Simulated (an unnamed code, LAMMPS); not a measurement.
## An extra electron or hole in a frame of ionic liquid triethylsulfonium TFSI- with water from 300 K (120 atoms)

Aim: add and remove one electron in a frame of ionic liquid triethylsulfonium TFSI- with water from 300 K (120 atoms), with atoms held and relaxed, and read trapping energy and localisation.

Main program and level: unnamed code; Kohn-Sham DFT, PBE+D4, PAW (set soft_2), plane waves.

### Step 1. The structure

The cell holds 120 atoms: 24 C, 9 S, 51 H, 3 N, 15 O and 18 F. Cell: a = 11.279 Å, b = 11.279 Å, c = 11.279 Å, α = 90.0°, β = 90.0°, γ = 90.0°. 3 triethylsulfonium, 3 TFSI-, 3 H2O placed at random, at 1.45 g/cm³; overlaps pushed apart, then 10 ps at 700 K with MMFF94 bonds, angles, torsions, charges and radii (Halgren, J. Comput. Chem. 17, 490 (1996)) in harmonic and 12-6 forms; SPC/E water (Berendsen, Grigera and Straatsma, J. Phys. Chem. 91, 6269 (1987)); charges of ions scaled by 0.8. Snapshot after 30 ps at 300 K and fixed volume.

What the set-up can't give: The network of contacts between molecules at the start is that of the classical potential that made the cell, and needn't be the one that DFT or experiment would give. Only the Γ point is sampled, in a cell whose shortest periodic width is 11 Å. The liquid is relaxed first, so the results are those of a frozen frame at zero temperature.

### Step 2. Single point at the start

The forces at the start show how far the geometry lies from a minimum of this functional.

Contents of input.yaml:

```yaml
crystal:
  lattice:
    - [11.27934, 0.0, 0.0]
    - [0.0, 11.27934, 0.0]
    - [0.0, 0.0, 11.27934]
  atoms:
    - { symbol: C, position: [0.49499, 0.67142, 0.67657] }
    - { symbol: C, position: [0.39772, 0.76423, 0.70425] }
    - { symbol: S, position: [0.26589, 0.71223, 0.78076] }
    - { symbol: C, position: [0.33559, 0.72582, 0.92412] }
    - { symbol: C, position: [0.26077, 0.68056, 0.02998] }
    - { symbol: C, position: [0.19305, 0.85889, 0.78778] }
    - { symbol: C, position: [0.12736, 0.88652, 0.67159] }
    - { symbol: H, position: [0.45463, 0.58772, 0.65669] }
    - { symbol: H, position: [0.5586, 0.70722, 0.60238] }
    - { symbol: H, position: [0.55387, 0.66918, 0.75135] }
    - { symbol: H, position: [0.43068, 0.83301, 0.76306] }
    - { symbol: H, position: [0.38068, 0.80695, 0.6154] }
    - { symbol: H, position: [0.4233, 0.68605, 0.9296] }
    - { symbol: H, position: [0.34585, 0.82362, 0.94119] }
    - { symbol: H, position: [0.28043, 0.72372, 0.11622] }
    - { symbol: H, position: [0.25605, 0.5841, 0.03611] }
    - { symbol: H, position: [0.17278, 0.70379, 0.00362] }
    - { symbol: H, position: [0.13076, 0.84815, 0.85647] }
    - { symbol: H, position: [0.26525, 0.92348, 0.80651] }
    - { symbol: H, position: [0.09152, 0.80718, 0.63315] }
    - { symbol: H, position: [0.18649, 0.93111, 0.60689] }
    - { symbol: H, position: [0.05466, 0.94718, 0.69437] }
    - { symbol: C, position: [0.5361, 0.02766, 0.16815] }
    - { symbol: C, position: [0.50735, 0.91449, 0.09488] }
    - { symbol: S, position: [0.60998, 0.78706, 0.11846] }
    - { symbol: C, position: [0.6224, 0.79382, 0.28001] }
    - { symbol: C, position: [0.50174, 0.76344, 0.33199] }
    - { symbol: C, position: [0.74304, 0.86756, 0.09231] }
    - { symbol: C, position: [0.85125, 0.78356, 0.07205] }
    - { symbol: H, position: [0.6194, 0.06114, 0.15148] }
    - { symbol: H, position: [0.52864, 0.00865, 0.25657] }
    - { symbol: H, position: [0.48132, 0.10216, 0.14318] }
    - { symbol: H, position: [0.51216, 0.94194, 0.00201] }
    - { symbol: H, position: [0.41772, 0.87895, 0.11107] }
    - { symbol: H, position: [0.66352, 0.87461, 0.32283] }
    - { symbol: H, position: [0.67677, 0.71812, 0.30207] }
    - { symbol: H, position: [0.5108, 0.78675, 0.42452] }
    - { symbol: H, position: [0.42693, 0.79665, 0.29091] }
    - { symbol: H, position: [0.48691, 0.66787, 0.33446] }
    - { symbol: H, position: [0.71773, 0.91785, 0.01054] }
    - { symbol: H, position: [0.76659, 0.94022, 0.15249] }
    - { symbol: H, position: [0.93821, 0.82099, 0.07589] }
    - { symbol: H, position: [0.84238, 0.73681, 0.98242] }
    - { symbol: H, position: [0.85013, 0.71437, 0.13871] }
    - { symbol: C, position: [0.14534, 0.53771, 0.45314] }
    - { symbol: C, position: [0.20356, 0.41963, 0.48806] }
    - { symbol: S, position: [0.35792, 0.42027, 0.43555] }
    - { symbol: C, position: [0.32584, 0.44858, 0.27353] }
    - { symbol: C, position: [0.42614, 0.40869, 0.19596] }
    - { symbol: C, position: [0.36275, 0.25622, 0.41632] }
    - { symbol: C, position: [0.3313, 0.19498, 0.5299] }
    - { symbol: H, position: [0.19239, 0.6065, 0.50061] }
    - { symbol: H, position: [0.15309, 0.56089, 0.3638] }
    - { symbol: H, position: [0.0522, 0.53103, 0.48862] }
    - { symbol: H, position: [0.20259, 0.40808, 0.58184] }
    - { symbol: H, position: [0.14979, 0.34881, 0.44682] }
    - { symbol: H, position: [0.24837, 0.40628, 0.25299] }
    - { symbol: H, position: [0.31509, 0.54362, 0.26497] }
    - { symbol: H, position: [0.43937, 0.31149, 0.19421] }
    - { symbol: H, position: [0.42508, 0.44901, 0.11388] }
    - { symbol: H, position: [0.51246, 0.44497, 0.22394] }
    - { symbol: H, position: [0.30078, 0.23653, 0.34833] }
    - { symbol: H, position: [0.45007, 0.2374, 0.37705] }
    - { symbol: H, position: [0.39654, 0.21587, 0.59201] }
    - { symbol: H, position: [0.33434, 0.09681, 0.5216] }
    - { symbol: H, position: [0.25131, 0.22573, 0.5754] }
    - { symbol: "N", position: [0.04678, 0.08883, 0.19175] }
    - { symbol: S, position: [0.09887, 0.05745, 0.06464] }
    - { symbol: O, position: [0.01037, 0.06747, 0.9725] }
    - { symbol: O, position: [0.18016, 0.95281, 0.05656] }
    - { symbol: C, position: [0.18483, 0.18913, 0.03358] }
    - { symbol: F, position: [0.11635, 0.28619, 0.01965] }
    - { symbol: F, position: [0.25617, 0.17798, 0.93067] }
    - { symbol: F, position: [0.25927, 0.21536, 0.12495] }
    - { symbol: S, position: [0.13167, 0.05265, 0.29394] }
    - { symbol: O, position: [0.25435, 0.03959, 0.27497] }
    - { symbol: O, position: [0.10717, 0.11368, 0.40684] }
    - { symbol: C, position: [0.07484, 0.90428, 0.3163] }
    [... 36 atom lines left out ...]
    - { symbol: O, position: [0.9533, 0.14639, 0.58467] }
    - { symbol: H, position: [0.91822, 0.20585, 0.52904] }
    - { symbol: H, position: [0.01992, 0.10396, 0.5444] }
    - { symbol: O, position: [0.91384, 0.23726, 0.79682] }
    - { symbol: H, position: [0.95966, 0.17752, 0.84364] }
    - { symbol: H, position: [0.92329, 0.22054, 0.71027] }
kpoints:
  mp_grid: { grid: [1, 1, 1] }
hamiltonian:
  xc: pbe
  dispersion: d4
scf:
  occupations: { method: fermi_dirac, width: 0.05 }
output:
  forces: true
```

Run with:

```console
> dft run input.yaml --threads 4 --pin off --max-ram 8192MiB --backend cpu --events-out ev --progress --plain --runs-dir out
```

Output:

```text
[...]
Pseudopotentials: kind: paw
Pseudopotential: C, paw, valence charge 4, recommended cutoff 420 eV (normal), C.paw
Pseudopotential: S, paw, valence charge 6, recommended cutoff 420 eV (normal), S.paw
Pseudopotential: H, paw, valence charge 1, recommended cutoff 420 eV (normal), H.paw
Pseudopotential: N, paw, valence charge 5, recommended cutoff 420 eV (normal), N.paw
Pseudopotential: O, paw, valence charge 6, recommended cutoff 420 eV (normal), O.paw
Pseudopotential: F, paw, valence charge 7, recommended cutoff 420 eV (normal), F.paw
[... 5 lines on functional and potentials left out ...]
Crystal: 120 atoms, lattice volume = 1434.997 Å³
Basis set: ecut = 420 eV, 28113 PW (Γ), exchange–correlation on 160×160×160 points (8 copies of the dense FFT grid, shifted against one another)
Bands: 336, of which v1, the nominal top of the filled ones, is band 216 counted from 1 (215 counted from 0)
Symmetry: 1 space group operations
Space group: P1 (ITA 1), of the structure as read, at distance tolerance 1.1e-4 Å
k-points: 1
[... 13 lines on functional and potentials left out ...]
Initial density: superposition of atomic densities (neutral atoms: chi_scale 0, normalization atom), corrected by the library's trained network
Initial wavefunctions: pseudopotential atomic-orbital guess
[...]
SCF iter   1: F=—  HF=-39151.486064 eV  |F-HF|=—  |Δ(HF+E_count)|=         —  Δρ=6.16e-3  dr2=9.65e-1  ethr=1.77e-3  ⟨swp⟩=6.0  Hψ=1583  notcnv=0  defer=37
preconditioner: auto → Resta (q_TF=auto, 2.234 Å⁻¹)  ε∞=2.6  [insulator: Δε(μ)=3.750 eV  Ē_g=15.162 eV  σ=0.050 eV  W_gap=1.00  n_scr=256 (ndim 8)  ℏωp=19.4 eV  f_vac=0.279  D(μ)=0.00/eV (n_scr^D=0)  ε∞_Penn≈2.6]
SCF iter   2: F=—  HF=-39151.210674 eV  |F-HF|=—  |Δ(HF+E_count)|=   2.75e-1  Δρ=3.16e-3  dr2=1.93e-1  ethr=2.23e-4  ⟨swp⟩=2.0  Hψ=573  notcnv=0  defer=114
SCF iter   3: F=—  HF=-39151.176472 eV  |F-HF|=—  |Δ(HF+E_count)|=   3.42e-2  Δρ=1.42e-3  dr2=5.72e-2  ethr=4.47e-5  ⟨swp⟩=2.0  Hψ=469  notcnv=0  defer=28
automatic band count: iteration 3 solves 250 bands in place of 336: the levels show a gap, and the empty bands left out lie too high to hold charge; the band table lists the bands solved (type scf.n_extra_bands for more)
SCF iter   4: F=—  HF=-39151.161436 eV  |F-HF|=—  |Δ(HF+E_count)|=   1.50e-2  Δρ=6.26e-4  dr2=8.87e-3  ethr=1.32e-5  ⟨swp⟩=2.0  Hψ=412  notcnv=0  defer=28
SCF iter   5: F=—  HF=-39151.159585 eV  |F-HF|=—  |Δ(HF+E_count)|=   1.85e-3  Δρ=4.50e-4  dr2=3.01e-3  ethr=2.05e-6  ⟨swp⟩=3.0  Hψ=506  notcnv=0  defer=27
[...]
SCF iter  10: F=—  HF=-39151.156939 eV  |F-HF|=—  |Δ(HF+E_count)|=   5.41e-7  Δρ=4.67e-6  dr2=3.02e-7  ethr=2.87e-10  ⟨swp⟩=3.0  Hψ=442  notcnv=0  defer=27
SCF iter  11: F=-39151.156939 eV  HF=-39151.156939 eV  |F-HF|=4.73e-9  |Δ(HF+E_count)|=   5.40e-8  Δρ=1.66e-6  dr2=4.17e-8  ethr=2.31e-11  ⟨swp⟩=5.0  Hψ=912  notcnv=0
SCF 1 converged in 11 iterations: F = -39151.156939 eV  dr2 = 4.17e-8
[...]
SCF converged after 11 iterations
Free energy (F): -39151.156939 eV
Harris-Foulkes:  -39151.156939 eV  (|F-HF|=4.73e-9)
Internal energy: -39151.156939 eV  (E = F + TS)
E sigma→0 (E₀):  -39151.156939 eV
Fermi energy:    2.194216 eV
--- Per-component energies (eV) ---
[...]
Σ components = -39151.156939   (vs F -39151.156939, Δ=0.00e0)
--- Forces (eV/Å), atoms counted from 1 ---
  atom   1  C      0.70364826     1.96730136    -0.57223800
  atom   2  C      1.01088789     0.14110913    -2.07558057
  atom   3  S      0.84381610     0.94622090     0.03104287
  atom   4  C      0.14524235     0.60579798     2.55074910
[...]
atom 120  H      0.40743805    -0.55578939     1.11838848
  max |Σ_I F_I| component: 1.49e-4 eV/Å
```

It took 8.6 s on 4 threads of AMD EPYC 9R14 (Zen 4), shared host; peak memory 1.8 GiB; 32 s of CPU time.

The r.m.s. force at the start is 1.0 eV/Å.

(Part 1 of 5 ends here.)

[Logs are printed without paths, hosts, clocks, repeated set-up lines and the standing remarks that a program may print on its own settings, such as how far it seeks lower states.]

[Hosts, paths, dates, database ids (printed as entryN), source tags and the programs' standing remarks are cut or masked in the printed files.]

[The MMFF94 radii named for the starting cell were scaled by 0.96; in molecules described by MMFF94, hydrogen bound to N, O or S took a small fixed 12-6 site in their place.]
